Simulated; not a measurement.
# Effective band structure of HgCu2SnSe4, part 2 of 2

How much of the parent's band structure survives the superstructure in HgCu2SnSe4? Spin–orbit coupling is left out of the bands unless a step names it.

DFT, LDA, plane-wave PAW, default files, scalar-relativistic.

So far: Starting point; Effective bands.

### Step 2. Effective bands (continued)

Shapes are the site's partial DOS without matrix elements, which overweights lines from ligand s bands. Table of intensity by emission energy less the core level's binding energy, zero at the Fermi level; read off at these points; values in % of the unpolarised maximum:

```tsv
emission energy less the core level's binding energy (eV)	Se K-beta valence	Se K-beta valence, E along x	Se K-beta valence, E along y	Se K-beta valence, E along z	Se L3-N1	Cu L-alpha
-23.0	0.918	0.913	0.913	0.928	0.933	0.0646
-22.0	1.05	1.04	1.04	1.07	1.26	0.0719
-21.0	1.09	1.09	1.09	1.10	1.32	0.0798
-20.0	1.15	1.15	1.15	1.15	1.60	0.0896
-19.0	1.27	1.28	1.28	1.27	2.18	0.102
-18.0	1.46	1.46	1.46	1.45	3.24	0.117
-17.0	1.71	1.70	1.70	1.71	5.38	0.139
-16.0	2.06	2.04	2.04	2.08	10.7	0.173
-15.0	2.57	2.54	2.54	2.63	29.1	0.256
-14.0	3.23	3.18	3.18	3.33	82.3	0.569
-13.0	3.87	3.83	3.83	3.95	82.0	0.666
-12.0	4.78	4.77	4.77	4.80	26.3	0.383
-11.0	6.42	6.43	6.43	6.39	10.2	0.396
-10.0	9.46	9.50	9.50	9.38	5.59	0.493
-9.0	15.5	15.5	15.5	15.3	4.57	0.690
-8.0	24.8	24.7	24.7	25.1	5.69	1.11
-7.0	35.5	34.7	34.7	37.1	5.00	1.72
-6.0	51.8	51.3	51.3	52.9	3.79	3.11
-5.0	76.3	77.3	77.3	74.4	3.62	7.60
-4.0	97.9	99.7	99.7	94.3	3.59	25.0
-3.7	99.9	102	102	96.5	3.41	33.2
-3.6	99.9	102	102	96.7	3.35	35.7
-3.0	93.5	94.3	94.3	91.8	3.21	47.4
-2.0	74.4	75.3	75.3	72.6	4.60	98.1
-1.0	60.1	61.6	61.6	57.0	4.27	55.5
0.0	38.8	40.1	40.1	36.0	1.66	15.1
1.0	20.5	21.2	21.2	19.2	0.750	3.78
```

Sums over each group's atoms; left-over states aren't shared out by site. Site centres, by row:

```tsv
group	element	shell	occupied states	centre of occupied part (eV)	centre up to the window's top (eV)
Hg1	Hg	6s	1.049	-6.082	-2.389
Hg1	Hg	5d	9.951	-6.811	-6.782
Sn2	Sn	5s	1.363	-8.501	-5.508
Sn2	Sn	5p	2.008	-5.943	-0.3234
Sn2	Sn	4d	9.993	-22.03	-22.02
Se3	Se	4s	7.331	-12.64	-11.56
Se3	Se	4p	18.71	-3.626	-2.504
Cu7	Cu	4s	1.28	-6.895	-0.8046
Cu7	Cu	3d	19.63	-2.185	-2.12
```

Shapes are the site's partial DOS without matrix elements, which overweights lines from ligand s bands. Emission peaks, by row:

```tsv
line	energy (eV)	height (%)
Se K-beta valence	-3.65	100
Se K-beta valence, E along x	-3.7	101.6
Se K-beta valence, E along y	-3.7	101.6
Se K-beta valence, E along z	-3.6	96.76
Se L3-N1	-13.5	100
Se L3-N1	-1.55	5.158
Cu L-alpha	-1.9	100
```

The broadened DOS, unweighted empty DOS by E, zero at the Fermi level; read off at these points:

```tsv
E (eV)	broadened DOS, unweighted empty DOS (states/eV/cell)
-0.93	0
-0.72	5.8e-5
-0.62	2.2e-4
-0.42	0.00210
-0.33	0.00548
-0.12	0.0296
-0.03	0.0613
0.17	0.204
0.28	0.332
0.47	0.751
0.57	1.05
0.78	1.75
0.88	2.05
1.07	2.45
1.27	2.56
1.38	2.57
1.57	2.74
1.68	2.90
1.77	3.02
1.88	3.00
1.98	2.86
2.17	2.54
2.27	2.57
2.48	3.11
2.58	3.55
2.77	4.44
2.88	4.67
2.98	4.65
3.08	4.41
3.27	3.65
3.38	3.36
3.58	3.22
3.67	3.37
3.88	3.86
3.98	4.02
4.17	3.84
4.28	3.64
4.47	3.86
4.58	4.34
4.78	5.33
```

Valence density in the ac plane of the conventional cell at fractional y = 0.000, with atoms of Hg and Sn and Cu within 0.2 Å of it. It is the smooth field of the valence electrons, not physical close to the nuclei.

Values in e/Å³, 24 rows by 16 columns, each cell a mean:
```
11  6  2  0  0  0  0  0  0  0  0  0  0  1  4 10
 3  1  0  0  0  0  0  0  0  0  0  0  0  0  1  2
 0  0  0  0  0  0  0  0  0  0  0  0  0  0  0  0
 0  0  0  0  0  0  0  0  0  0  0  0  0  0  0  0
 0  0  0  0  0  0  1  3  5  2  0  0  0  0  0  0
 0  0  0  0  0  0  4 27 42 10  1  0  0  0  0  0
 0  0  0  0  0  0  2 16 25  7  1  0  0  0  0  0
 0  0  0  0  0  0  0  1  2  1  0  0  0  0  0  0
 0  0  0  0  0  0  0  0  0  0  0  0  0  0  0  0
 0  0  0  0  0  0  0  0  0  0  0  0  0  0  0  0
 3  2  1  0  0  0  0  0  0  0  0  0  0  0  1  3
13  5  1  0  0  0  0  0  0  0  0  0  0  1  3 10
 9  4  1  0  0  0  0  0  0  0  0  0  0  0  2  7
 1  1  0  0  0  0  0  0  0  0  0  0  0  0  1  1
 0  0  0  0  0  0  0  0  0  0  0  0  0  0  0  0
 0  0  0  0  0  0  0  0  0  0  0  0  0  0  0  0
 0  0  0  0  0  0  1  3  5  2  0  0  0  0  0  0
 0  0  0  0  0  0  4 27 42 10  1  0  0  0  0  0
 0  0  0  0  0  0  2 16 25  7  1  0  0  0  0  0
 0  0  0  0  0  0  0  1  2  1  0  0  0  0  0  0
 0  0  0  0  0  0  0  0  0  0  0  0  0  0  0  0
 1  0  0  0  0  0  0  0  0  0  0  0  0  0  0  1
 5  3  1  0  0  0  0  0  0  0  0  0  0  0  2  4
14  8  2  0  0  0  0  0  0  0  0  0  0  1  5 12
```
Columns run along a (5.8 Å), rows up along c (11.4 Å), edges of the conventional cell, whose origin can differ from the input's. Atoms in or near the plane, at fractional coordinates: Hg at (0.00, 0.00), Sn at (0.00, 0.50), Cu at (0.50, 0.25), Cu at (0.50, 0.75).

ELF in the ac plane of the conventional cell at fractional y = 0.000, with atoms of Hg and Sn and Cu within 0.2 Å of it. It is the smooth field of the valence electrons, not physical close to the nuclei.

Ten even steps from '0' (0.01) to '9' (0.75), each cell a mean:
```
7653200000012467
5432221000122345
3223432112343323
1123432222244211
0012222332222100
0001223895221000
0012222674222200
0135532222245420
2346653212466532
3345542112355543
2344321000124432
0133210000013320
0133210000023320
3344421001234433
3356653112456543
1246642222356531
0124422332234310
0011223895222100
0001222674221000
0012322222233210
1123432212344221
4323332111233233
6542210000112356
8753200000012468
```
Columns run along a (5.8 Å), rows up along c (11.4 Å), edges of the conventional cell, whose origin can differ from the input's. Atoms in or near the plane, at fractional coordinates: Hg at (0.00, 0.00), Sn at (0.00, 0.50), Cu at (0.50, 0.25), Cu at (0.50, 0.75).

Electrostatic potential energy in the ac plane of the conventional cell at fractional y = 0.000, with atoms of Hg and Sn and Cu within 0.2 Å of it. With pseudopotentials it is smooth inside the atoms' cores, unlike the true potential.

Ten even steps from '_' (-39 eV) to '@' (13 eV), each cell a mean:
```
____==%%@@@@@@@@@@@@@@@@@@**..__
--++%%@@@@@@@@@@@@@@@@@@@@%%**--
%%@@@@@@@@@@@@@@@@@@@@@@@@@@@@%%
@@@@@@@@@@@@@@%%%%@@@@@@@@@@@@@@
@@@@@@@@@@@@**--::++%%@@@@@@@@@@
@@@@@@@@@@%%::______**@@@@@@@@@@
@@@@@@@@@@%%--____..**@@@@@@@@@@
@@@@@@@@@@@@%%++++##%%@@@@@@@@@@
@@@@@@@@@@@@@@@@@@@@@@@@@@@@@@@@
####%%@@@@@@@@@@@@@@@@@@@@%%%%##
##****%%@@@@@@@@@@@@@@@@@@##++**
@@%%++##@@@@@@@@@@@@@@@@%%**##@@
@@%%++%%@@@@@@@@@@@@@@@@%%****@@
****##%%@@@@@@@@@@@@@@@@@@%%****
%%%%@@@@@@@@@@@@@@@@@@@@@@@@%%%%
@@@@@@@@@@@@@@%%%%@@@@@@@@@@@@@@
@@@@@@@@@@@@**--::++%%@@@@@@@@@@
@@@@@@@@@@%%::______**@@@@@@@@@@
@@@@@@@@@@%%--____..**@@@@@@@@@@
@@@@@@@@@@@@%%++++##%%@@@@@@@@@@
@@@@@@@@@@@@@@@@@@@@@@@@@@@@@@@@
##%%@@@@@@@@@@@@@@@@@@@@@@@@%%##
..--**@@@@@@@@@@@@@@@@@@@@%%==..
____--%%@@@@@@@@@@@@@@@@@@**..__
```
Columns run along a (5.8 Å; values clipped at the 3rd and 97th percentile), rows up along c (11.4 Å), edges of the conventional cell, whose origin can differ from the input's. Atoms in or near the plane, at fractional coordinates: Hg at (0.00, 0.00), Sn at (0.00, 0.50), Cu at (0.50, 0.25), Cu at (0.50, 0.75).

Recipe: projected DOS times atomic cross section and asymmetry factor (unpolarised light, 60° from the beam), occupied states only, Fermi edge at 300 K, a Lorentzian width of 0.1 eV growing by 0.03 eV per eV of binding energy, and a resolution of 0.35 eV. Curves are cut 10 eV under the photon energy, above any shell that the free atom's threshold puts out of reach, or at the lower edge of the window: 11.2 eV at 21.2 eV, 23.6 eV at 150 eV, 23.6 eV at 600 eV, 23.6 eV at 1486.7 eV and 23.6 eV at 5414.7 eV. A star in tables and legends marks shells that hold the states left over by the projection (0.9 % of the filled ones), a stand-in for orbitals that the files don't project on. Matrix elements of the solid and inelastic losses aren't modelled, nor non-dipole terms, which matter above 3 keV.

How the area divides among the shells (%):

```tsv
shell	21.2 eV	150 eV	600 eV	1486.7 eV	5414.7 eV
Hg 5d	24.2	3.6	11.0	27.2	41.9
Sn 5s	0.0	0.3	0.5	0.8	2.2
Sn 4d	0.0	3.1	34.8	35.0	19.2
Se 4s	0.0	3.1	4.9	7.9	17.5
Se 4p	54.3	4.0	9.6	12.7	13.0
Cu 3d	19.7	85.5	38.4	14.8	3.0
```

Cross sections used, in Mb an electron:

```tsv
shell	21.2 eV	150 eV	600 eV	1486.7 eV	5414.7 eV
Hg 5d	1.9	0.034	0.0094	0.0028	1.5e-4
Sn 5s	0.0091	0.020	0.0029	6.1e-4	5.4e-5
Sn 4d	-	0.036	0.029	0.0037	7.0e-5
Se 4s	-	0.040	0.0052	0.0011	8.1e-5
Se 4p	2.0	0.021	0.0041	6.9e-4	2.4e-5
Cu 3d	0.80	0.44	0.016	8.0e-4	5.5e-6
```

States with weight above 0.08 nearest the zero at Γ of the zone, within the window kept, -8.2 to 6.2 eV (levels that the program groups as degenerate share a row):

```tsv
E (eV)	weight, total
-3.25	0.43
-2.55	0.49
-2.16	0.50
-2.13	0.49
-0.65	0.80
-0.03	1.54
-0.02	0.76
1.86	0.10
2.93	0.15
3.43	0.79
```

States with weight above 0.08 nearest the zero at X of the zone, within the window kept, -8.2 to 6.2 eV (levels that the program groups as degenerate share a row):

```tsv
E (eV)	weight, total
-3.13	0.22
-2.43	0.43
-2.23	0.12
-2.23	0.27
-2.04	0.50
-1.88	0.27
-1.88	0.54
-1.39	0.49
1.25	0.44
1.85	0.85
```

States with weight above 0.08 nearest the zero at U of the zone, within the window kept, -8.2 to 6.2 eV (levels that the program groups as degenerate share a row):

```tsv
E (eV)	weight, total
-2.56	0.18
-2.12	0.40
-2.10	0.14
-2.05	0.46
-1.86	0.26
-1.82	0.20
-1.67	0.45
-1.33	0.44
1.75	0.55
2.76	0.17
```

States with weight above 0.08 nearest the zero at K of the zone, within the window kept, -8.2 to 6.2 eV (levels that the program groups as degenerate share a row):

```tsv
E (eV)	weight, total
-2.73	0.48
-1.94	0.48
-1.86	0.52
-1.59	0.10
-1.49	0.31
-0.81	0.20
-0.21	0.20
0.94	0.20
1.75	0.09
2.75	0.73
```

The DOS rests on a finite mesh, so a small value at the Fermi level is uncertain. At the Fermi level the DOS is 0.08 states/eV a cell, a small value.

### Step 3. Summary of results

```json
{
 "least gap of the main run, on its meshes and path": "under 0.05 eV or none",
 "weight of the stored levels near the edges (6 eV each way at most) held by levels of under half a state": "70 %, in 25.8 levels a point",
 "strongest listed peak within 13 eV of the zero, at 1486.7 eV": "7.0 eV binding, mostly Hg 5d",
 "strongest listed peak within 13 eV of the zero, at 21.2 eV": "7.0 eV binding, mostly Hg 5d",
 "Hg 5d centre of the filled part": "-6.81 eV (10.0 states an atom)"
}
```

**Reading.** In HgCu2SnSe4, 2 % of the unfolded weight of the stored levels near the edges (6 eV each way at most) lies in levels of weight 0.8 or more, which follow one band of the small cell, and 70 % in levels under 0.5; close or degenerate levels can share a band's weight without a visible splitting, and the cell has no clear gap on its mesh. At 21.2 eV the valence spectrum has its highest listed peaks within 10.8 eV at 0.7 eV (Se 4p), 1.9 eV (Cu 3d), 3.6 eV (Se 4p) and 7.0 eV (Hg 5d). At 1486.7 eV the valence spectrum has its highest listed peaks within 13 eV at 1.9 eV (Cu 3d) and 7.0 eV (Hg 5d). The shell named is the one with most of the intensity, cross sections included, not always the one with most states there. In the main run, from 1486.7 eV towards hard X-rays the Se 4s share grows by 10 points, as its cross section falls more slowly with photon energy than those of the shells it gains on. Semilocal functionals put filled localised shells such as Hg 5d too near the top of the filled states. Spin–orbit coupling is left out, which matters for the heavy atoms here. The cell isn't relaxed at this level (forces up to 0.68 eV/Å). The small cell is a construct: the lattice that results if the sites told apart by the superstructure are taken as alike. No such crystal need exist. Point labels of the unfolded spectra are those of the small cell's ideal zone; band tables of other cells use their own zones, and a strained cell shifts the points a little. In an ordered cell, fractional weights come from the new period, which folds the small cell's bands onto each other and mixes them.

The run (SCF, states at listed k-points, bands and DOS, LDA, Cu2SnHgSe4, 8 atoms, k-mesh 6×6×6, cutoff 420 eV, dense mesh 10×10×10) took 58 s on 4 threads of Intel Xeon Platinum 8488C (Sapphire Rapids), shared host.

[Logs are printed without paths, hosts, clocks, repeated set-up lines and the standing remarks that a program may print on its own settings, such as how far it seeks lower states.]

[Hosts, paths, dates, database ids (printed as entryN), source tags and the programs' standing remarks are cut or masked in the printed files.]

[Maps of the electrostatic potential energy from the program leave out the sawtooth potential of an applied field or a dipole correction, so their vacuum need not be flat; work functions include it.]
